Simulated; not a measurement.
# VCdBr2O (model structure): what the settings do to the optical spectrum, part 2 of 2

Aim: to see which settings the spectrum of VCdBr2O (model structure) depends on, and what each costs. The cell was made here by substitution or stacking, whether or not such a phase is known.

DFT, PBE, plane-wave PAW, default files, scalar-relativistic, independent-particle optical response without local fields.

So far. Step 4 (Coarser mesh, 4×4×1): The static polarisability stays at 1.92 Å, the least direct gap goes from 0.384 to 0.386 eV, the onset stays at 3.71 eV and the strongest peak stays at 6.77 eV, in 41 % of the base run's time. Step 5 (Uniaxial strain, x +2.0 %): The static polarisability goes from 1.92 to 1.87 Å, the least direct gap goes from 0.384 to 0.503 eV, the onset goes from 3.71 to 3.56 eV and the strongest peak stays at 6.77 eV, at about the same cost.

## 7. Functional r2SCAN (continued)

Level of this step: DFT, r2SCAN, plane-wave PAW, default files, scalar-relativistic, independent-particle optical response without local fields.

The absorbance of the free sheet, E ∥ x has structure finer than the step of the table below, so its rows give means over 0.5 eV, whole bins alone (the curve runs from 0 to 12 eV). Peaks (eV: height): base run 4.35: 9.47, 6.75: 15.9, 9.55: 14.6, 11.60: 9.24; functional r2SCAN 5.35: 9.66, 6.45: 8.10, 7.50: 16.5, 9.55: 11.2, 10.25: 13.0.

The runs together, line E ∥ x. Table of absorbance of the free sheet, E ∥ x by photon energy; means over each step:

```tsv
photon energy (eV)	base run (%)	functional r2SCAN (%)
0.5	0.0308	0
1.0	0.00849	0
1.5	0.0264	0.0169
2.0	0.0537	0.00367
2.5	0.0631	0.0276
3.0	0.0669	0.0456
3.5	0.175	0.0526
4.0	3.85	0.0612
4.5	8.38	1.77
5.0	5.51	5.44
5.5	6.51	7.68
6.0	6.80	5.96
6.5	8.30	7.69
7.0	12.2	6.27
7.5	9.03	12.3
8.0	8.89	11.3
8.5	8.10	9.16
9.0	9.60	8.02
9.5	13.0	9.59
10.0	10.7	10.7
10.5	7.08	11.8
11.0	7.81	9.57
11.5	8.53	7.45
```

The static polarisability goes from 1.92 to 1.53 Å, the least direct gap goes from 0.384 to 1.44 eV, the onset goes from 3.71 to 4.35 eV and the strongest peak goes from 6.77 to 7.52 eV, at 2.3 times the base run's time.

## 8. Settings drawn wide

The geometry of step 3 again, with the dispersion term changed.

A run with unusual but legal settings.

This step: DFT, PBE, plane-wave PAW, default files, scalar-relativistic, independent-particle optical response without local fields.

File input.yaml:

```yaml
crystal:
  lattice:
    - [4.3820055195, -0.0001525685, 0.0]
    - [0.0001560709, 4.2548546269, 0.0]
    - [0.0, 0.0, 18.67]
  atoms:
    - { symbol: Cd, position: [0.500011068, 0.000116762, 0.5] }
    - { symbol: Br, position: [1.09589e-05, 0.0001189225, 0.4017408688] }
    - { symbol: Br, position: [1.11771e-05, 0.0001146015, 0.5982591312] }
    - { symbol: V, position: [1.1068e-05, 0.500116762, 0.5], spin: 2.0 }
    - { symbol: O, position: [0.500011068, 0.500116762, 0.5] }
magnetization:
  spin_polarized: true
kpoints:
  mp_grid: { grid: [6, 6, 1] }
scf:
  occupations: { method: gaussian, width: 0.02 }
hamiltonian:
  xc: pbe
  pseudopotentials: { kind: paw }
  dispersion: d3bj
output:
  optics:
    e_range: [0, 12]
    de: 0.05
    sigma: 0.1
    nscf_kmesh: { grid: [8, 10, 1] }
    bands: { spectra_wanted_up_to: 12 }
```

At fixed geometry an added dispersion term changes energy, forces and stress only.

Started as:

```sh
> dft run input.yaml --threads 4 --pin off --max-ram 8192MiB --backend cpu --events-out ev --progress --plain --runs-dir out
```

Numbers of over 12 decimals in the logs are rounded to 6 here.

Output:

```text
[...]
Crystal: 5 atoms, lattice volume = 348.098 Å³
Basis set: ecut = 420 eV, 6811 PW (Γ)
Bands: 33, of which v1, the nominal top of the filled ones, is band 27 counted from 1 (26 counted from 0)
[...]
k-points: 16 of 36
[...]
SCF 1 converged in 14 iterations: F = -17303.187852 eV  dr2 = 6.20e-13
[...]
SCF converged after 14 iterations
Magnetization: 3.0000 μB (28.0000 up, 25.0000 down)
[...]
Free energy (F): -17303.187852 eV
[...]
Fermi energy:    0.051961 eV
[...]
(head of the table of spectra)
# eps_inf(xx yy zz) = 2.289035 2.446534 2.120234
# eps_inf_bands = all
# eps_inf_summed_bands(xx yy zz) = 2.240139 2.395227 2.069859
# eps_inf_completed(xx yy zz) = 2.289035 2.446534 2.120234
# k_sum = mesh_cells
# eps2_relative_error = 0.0010
# eps_inf_relative_error = 0.0044
# f_sum_n_eff(xx yy zz) = 25.848947 25.363557 25.065669 of n_electrons = 53.000000
# f_sum_n_eff_momentum_only(xx yy zz) = 21.409615 21.400927 20.788046
# n_bands = 85
# n_bands_set_by = photon_energy
# valid_up_to_ev = 17.132597
# evaluated_top_ev = 122.750000
# all_electron_strengths = true
# band_completion = completed
# lanczos_steps = 9
# wanted_up_to_ev = 12.000000
# change_inside_cells = 0.0012 (estimated)
```

Run time: 45 s. Hardware: 4 threads of AMD EPYC 9R45, shared host; peak memory 2.5 GiB.

Read-outs, printed or worked out from the files:

| Item | Value |
| --- | --- |
| absolute magnetization | 3.146 μB |
| site moments | 0.01287, -0.01401, -0.01401, 2.238, 0.05971 μB |
| static polarisability along x | 1.915 Å |
| onset (0.5 % absorbance, or the direct gap if higher) | 3.714 eV |
| strongest absorbance peak | 6.775 eV |
| peak absorbance | 16.16 % |
| least direct gap on the mesh | 0.3839 eV |
| bands summed | 85 |
| spectra valid up to | 17.13 eV |
| electrons in the f-sum | 25.85 |

The runs together, line E ∥ x. Absorbance of the free sheet, E ∥ x against photon energy; read off at these points:

```tsv
photon energy (eV)	base run (%)	settings drawn wide (%)
0.000	0	0
0.250	0.00231	0.00231
0.500	0.0583	0.0583
0.750	0.00372	0.00372
1.000	0.00641	0.00641
1.250	0.0173	0.0173
1.500	0.0235	0.0235
1.750	0.0490	0.0490
2.000	0.0516	0.0516
2.250	0.0570	0.0570
2.500	0.0635	0.0635
2.750	0.0653	0.0653
3.000	0.0667	0.0667
3.250	0.0694	0.0694
3.500	0.0960	0.0960
3.750	0.787	0.787
4.000	3.47	3.47
4.250	8.35	8.35
4.350	9.47	9.47
4.500	8.23	8.23
4.750	6.44	6.44
5.000	5.25	5.25
5.250	6.03	6.03
5.500	5.86	5.86
5.750	6.82	6.82
6.000	6.98	6.98
6.250	6.87	6.87
6.500	6.28	6.28
6.750	15.9	15.9
7.000	11.6	11.6
7.250	9.35	9.35
7.500	9.27	9.27
7.750	9.07	9.07
8.000	9.06	9.06
8.250	7.83	7.83
8.500	7.92	7.92
8.750	8.74	8.74
8.900	10.6	10.6
9.000	9.81	9.81
9.250	10.2	10.2
9.500	14.5	14.5
9.550	14.6	14.6
9.750	12.5	12.5
10.000	10.4	10.4
10.250	9.60	9.60
10.500	6.57	6.57
10.750	6.72	6.72
11.000	8.29	8.29
11.250	7.69	7.69
11.500	8.84	8.84
11.600	9.24	9.24
11.750	8.57	8.57
12.000	7.47	7.47
```

The static polarisability stays at 1.92 Å, the least direct gap stays at 0.384 eV, the onset stays at 3.71 eV and the strongest peak stays at 6.77 eV, at about the same cost.

## 9. Cost and result

Missteps, static runs and runs along another axis are left out of this table.

Times are for 4 threads of AMD EPYC 9R45, shared host. The runs compared:

```tsv
no.	run	least direct gap on the mesh (eV)	static polarisability along x (Å)	onset (0.5 % absorbance, or the direct gap if higher) (eV)	strongest absorbance peak (eV)	time	memory (GiB)
1	spectrum	0.3839	1.915	3.714	6.775	37 s	2.5
2	coarser mesh, 4×4×1	0.3863	1.916	3.714	6.774	15 s	1.6
3	uniaxial strain, x +2.0 %	0.5025	1.870	3.555	6.766	39 s	2.5
4	functional r2SCAN	1.440	1.530	4.354	7.522	85 s	3.1
5	settings drawn wide	0.3839	1.915	3.714	6.775	45 s	2.5
```

## 10. Summary of results

```yaml
static_polarisability_along_x: 1.92 Å
onset_0p5_absorbance_or_the_direct_gap_if_higher: 3.71 eV
strongest_absorbance_peak: 6.77 eV
peak_absorbance: 16.2 %
```

In words: The static polarisability, missteps apart, moves most in “functional r2SCAN” (-20 %) and “uniaxial strain, x +2.0 %” (-2 %). It changes by under 1 % in “coarser mesh, 4×4×1” and “settings drawn wide”. The absorbance passes 0.5 % only at 3.71 eV, 3.33 eV above the least direct gap: the lowest transitions are weak or forbidden for this polarisation, or few states take part. Across the runs of step 9 the least direct gap on the mesh runs from 0.384 eV (spectrum) to 1.44 eV (functional r2SCAN), while the wall time spans a factor of 5.6. Excitons and phonon-assisted transitions are missing, and so are local fields; PBE gaps are as a rule too small, which pulls the onset down and the polarisability up. In the base run ε includes the program's bounded estimate of what the bands above those summed add. The magnetic state comes from one start and need not be the lowest. In the base run the cell is 18.7 Å high, and the in-plane polarisability is (ε − 1) times that height over 4π; a run in another cell uses its own height.

[Logs are printed without paths, hosts, clocks, repeated set-up lines and the standing remarks that a program may print on its own settings, such as how far it seeks lower states.]

[Hosts, paths, dates, database ids (printed as entryN), source tags and the programs' standing remarks are cut or masked in the printed files.]
